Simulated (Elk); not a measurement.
# SrMn2P2: which magnetic order is lowest, part 3 of 3

Does SrMn2P2 prefer parallel or opposed moments, or none?

Elk 11.2.3 (patched build); PBE; all-electron APW+lo, Dirac cores, scalar-relativistic bands.

So far, largest spin moment in the muffin-tin sphere (μB): step 2 (start 1: ferro ++) 2.06; step 3 (run 2 (antiferro +-)) 2.66.

**6. Spin–orbit coupling**

Level of this step: PBE; all-electron APW+lo, Dirac cores, scalar-relativistic bands with second-variational spin-orbit coupling (Elk).

Orbital moments arise only with spin–orbit coupling, and measured moments hold them.

The run goes on from the saved lowest state, with the moments along the z axis of the cell.

The input, elk.in:

```
tasks
  1
  15

xctype
  20

reducebf
  0.5

epsengy
  1e-05

maxscl
  100

rgkmax
  7.0

nempty
  12

swidth
  0.003

lmaxi
  3

spinpol
  .true.

spinorb
  .true.

cmagz
  .true.

sppath
  './'

avec
  7.27870795991 0.00000000000 0.00000000000
  -3.63935397995 6.30354600004 0.00000000000
  0.00000000000 0.00000000000 13.46571026337

atoms
  3
  'Sr.in'
  1
  0.0000000000 0.0000000000 0.0000000000   0.000000 0.000000 0.000000
  'Mn.in'
  2
  0.6666666700 0.3333333300 0.3877740000   0.000000 0.000000 -0.000175
  0.3333333300 0.6666666700 0.6122260000   0.000000 0.000000 0.000175
  'P.in'
  2
  0.6666666700 0.3333333300 0.7059410000   0.000000 0.000000 0.000000
  0.3333333300 0.6666666700 0.2940590000   0.000000 0.000000 0.000000

ngridk
  8 8 4
```

Command:

```bash
> OMP_NUM_THREADS=4 elk
```

Numbers of over 12 decimals in the logs are rounded to 6 here.

The log of the run:

```text
Warning(gndstate): core states of species 3 leak from the muffin-tin :   0.8808358387E-03
Warning(chksvso): spin-orbit splittings by the second variation are low [figures from our tests cut]: local-orbitals by j (lorbdm 7 and 8, zora) mend levels alone

--- INFO.OUT ---
┌─────────────────────────┐
│ Elk code version 11.2.3 │
└─────────────────────────┘

All units are atomic (Hartree, Bohr, etc.)

┌──────────────────────────────────────────┐
│ Ground-state run resuming from STATE.OUT │
└──────────────────────────────────────────┘

Lattice vectors :
   7.278707960       0.000000000       0.000000000
  -3.639353980       6.303546000       0.000000000
   0.000000000       0.000000000       13.46571026

Species : 1 (Sr)
 parameters loaded from : Sr.in
 name : strontium
 nuclear charge    :   -38.00000000
 electronic charge :    38.00000000
 atomic mass :    159721.4892
 muffin-tin radius :    2.600000000
 number of radial points in muffin-tin :   1193
 inner part over the whole radius :   0.9909106339E-02
 number on inner part of muffin-tin    :    847
 approximate nuclear radius :   0.8067967193E-04
 number of mesh points to nuclear radius :    415
 atomic positions (lattice), magnetic fields (Cartesian) :
  1 :   0.00000000  0.00000000  0.00000000    0.00000000  0.00000000  0.00000000

Species : 2 (Mn)
 parameters loaded from : Mn.in
 name : manganese
 nuclear charge    :   -25.00000000
 electronic charge :    25.00000000
 atomic mass :    100145.9370
 muffin-tin radius :    2.209223289
 number of radial points in muffin-tin :    993
 inner part over the whole radius :   0.9885921301E-02
 number on inner part of muffin-tin    :    698
 approximate nuclear radius :   0.7074591925E-04
 number of mesh points to nuclear radius :    332
 atomic positions (lattice), magnetic fields (Cartesian) :
  1 :   0.66666667  0.33333333  0.38777400    0.00000000  0.00000000  0.00000000
  2 :   0.33333333  0.66666667  0.61222600    0.00000000  0.00000000  0.00000000

Species : 3 (P)
 parameters loaded from : P.in
 name : phosphorus
 nuclear charge    :   -15.00000000
 electronic charge :    15.00000000
 atomic mass :    56461.71230
 muffin-tin radius :    2.025121348
 number of radial points in muffin-tin :    793
 inner part over the whole radius :   0.9854957698E-02
 number on inner part of muffin-tin    :    552
 approximate nuclear radius :   0.6081821256E-04
 number of mesh points to nuclear radius :    250
 atomic positions (lattice), magnetic fields (Cartesian) :
  1 :   0.66666667  0.33333333  0.70594100    0.00000000  0.00000000  0.00000000
  2 :   0.33333333  0.66666667  0.29405900    0.00000000  0.00000000  0.00000000

Total number of atoms per unit cell :    5
Total muffin-tin volume :    233.5312778
 ratio of muffin-tin to unit cell volume :   0.3779867435

Spin treatment :
 spin-polarised
 spin-orbit coupling
 global magnetic field (Cartesian) :    0.000000000       0.000000000       0.000000000
 collinear magnetisation in z-direction

Number of Bravais lattice symmetries :   24
Number of crystal symmetries         :    6
Crystal has no inversion symmetry
Complex Hermitian eigensolver will be used

k-point grid :      8     8     4
k-point offset :    0.000000000       0.000000000       0.000000000
k-point set is reduced with full crystal symmetry group
Total number of k-points :       52

Muffin-tin radius times maximum |G+k| :    7.000000000
 using average radius
Maximum |G+k| for APW functions       :    3.162072684
Maximum (1/2)|G+k|²                   :    4.999351829
Maximum |G| for potential and density :    12.00000000
Constant for pseudocharge density :    8
 order of it for each species :   15  15  15
 order of it for pair densities of each species (exact exchange by exxq0 0: 15) :   13  10   7
Radial integration step length :    1

G-vector grid sizes :     28    28    54
Number of G-vectors :    17979

Maximum angular momentum used for
 APW functions            :    8
 outer part of muffin-tin :    6
 inner part of muffin-tin :    3

Number of empty states         :     60
Total number of valence states :    172
Total number of core states    :     68

Third-order local-orbitals added for an l without core states : T
Total number of local-orbitals :     64

Exchange-correlation functional :     20     0     0
 Perdew-Burke-Ernzerhof, Phys. Rev. Lett. 77, 3865 (1996)
 gradient requirement :    1
 generalised gradient approximation (GGA)

Smearing type :    3
 Fermi-Dirac
Smearing width :   0.3000000000E-02
Effective electronic temperature (K) :    947.3250744

Mixing type :    3
 Broyden mixing, J. Phys. A: Math. Gen. 17, L317 (1984)

Potential read in from STATE.OUT

┌──────────────────────────────┐
│ Self-consistent loop started │
└──────────────────────────────┘

[... earlier loops left out ...]

┌──────────────────┐
│ Loop number : 15 │
└──────────────────┘

Energies :
 Fermi                       :     0.279902
 sum of occupied eigenvalues :     -3593.5752123441
 electron kinetic            :      6308.4896117964
 core electron kinetic       :      6005.4293723719
 Coulomb                     :     -12233.487253528
 Coulomb potential           :     -9569.0076976383
 nuclear-nuclear             :     -836.49162167541
 electron-nuclear            :     -13244.588935154
 Hartree                     :      1847.5933033012
 Madelung                    :     -7448.9834047091
 xc potential                :     -332.77896133159
 xc effective B-field        :    -0.278165
 external B-field            :      0.000000
 exchange                    :     -251.09331460263
 correlation                 :     -5.375576
 electron entropic           :    -0.29526068274036E-02
 total energy                :     -6181.4694845752
 (external B-field energy excluded from total)

Density of states at Fermi energy :    102.9657478
 (states/Hartree/unit cell)

Estimated indirect band gap :   0.7524714412E-03
 from k-point 14 to k-point 12
Estimated direct band gap   :   0.1339369884E-01
 at k-point 3

Charges :
 core                        :    68.00000000
 valence                     :    50.00000000
 interstitial                :    9.016812987
 muffin-tins (core leakage)
  species : 1 (Sr)
   atom 1                    :    36.04584006     (  0.2854907159E-04)
  species : 2 (Mn)
   atom 1                    :    23.51709072     ( -0.2199027769E-06)
   atom 2                    :    23.51709072     ( -0.2199027769E-06)
  species : 3 (P)
   atom 1                    :    12.95158276     (  0.8808358387E-03)
   atom 2                    :    12.95158276     (  0.8808358387E-03)
 total in muffin-tins        :    108.9831870
 total calculated charge     :    117.9979350
 total charge                :    118.0000000
 error                       :   0.2065008063E-02

Moments :
 interstitial                :  -0.3310284782E-15
 muffin-tins
  species : 1 (Sr)
   atom 1                    :  -0.7844906727E-22
  species : 2 (Mn)
   atom 1                    :    2.655689944
   atom 2                    :   -2.655689944
  species : 3 (P)
   atom 1                    :   0.2800552675E-01
   atom 2                    :  -0.2800552675E-01
 total in muffin-tins        :  -0.4510281038E-15
 total moment                :  -0.7820565820E-15

┌──────────────────────────────┐
│ Self-consistent loop stopped │
└──────────────────────────────┘

Warning : core states of species 3 leak from the muffin-tin :   0.8808358387E-03

Wrote STATE.OUT
```

Wall time 5.3 min (4 threads of Arm Neoverse V2, shared host); peak memory 0.48 GiB.

Spin moment in the muffin-tin sphere by atom:

```tsv
atom	spin moment in the muffin-tin sphere (μB)
Sr1	0.00
Mn2	2.66
Mn3	-2.66
P4	0.03
P5	-0.03
```

Read from the output:

* density of states at the Fermi level: 3.784 states/eV/cell
* moment between the spheres: 0 μB
* magnetization: 0 μB
* final state: antiferromagnetic

Orbital moment <L> in the sphere by atom:

```tsv
atom	x (μB)	y (μB)	z (μB)	size
Sr1	0.0000	0.0000	0.0000	0.0000
Mn2	0.0000	0.0000	0.0233	0.0233
Mn3	0.0000	0.0000	-0.0233	0.0233
P4	0.0000	0.0000	-0.0003	0.0003
P5	0.0000	0.0000	0.0003	0.0003
```

**7. Summary of results**

```json
{
  "lowest state found": "antiferromagnetic (typed antiferro +-)",
  "largest site moment": "2.66 μB",
  "next state": "ferromagnetic, 59.3 meV a seeded atom higher",
  "energy gained by spin polarisation": "276 meV a seeded atom",
  "with spin–orbit coupling: largest spin moment and its orbital moment": "2.66 and 0.0233 μB"
}
```

**Reading.** The lowest state found is antiferromagnetic, reached from the start antiferro +-, with moments up to 2.66 μB. The next state costs 59 meV a seeded atom. The orbital moment is almost quenched. Only 3 starts are shown; other collinear patterns, canted and longer-period orders are not.

[Logs and program files are shortened in this print: banners, set-up blocks, solver, clock and traceback lines can be left out without a mark of their own.]

[Logs are printed without paths, hosts, clocks, repeated set-up lines and the standing remarks that a program may print on its own settings, such as how far it seeks lower states.]

[Hosts, paths, dates, database ids (printed as entryN), source tags and the programs' standing remarks are cut or masked in the printed files.]

[Where a cell is said to come from a database of computed structures, the database is the Materials Project.]
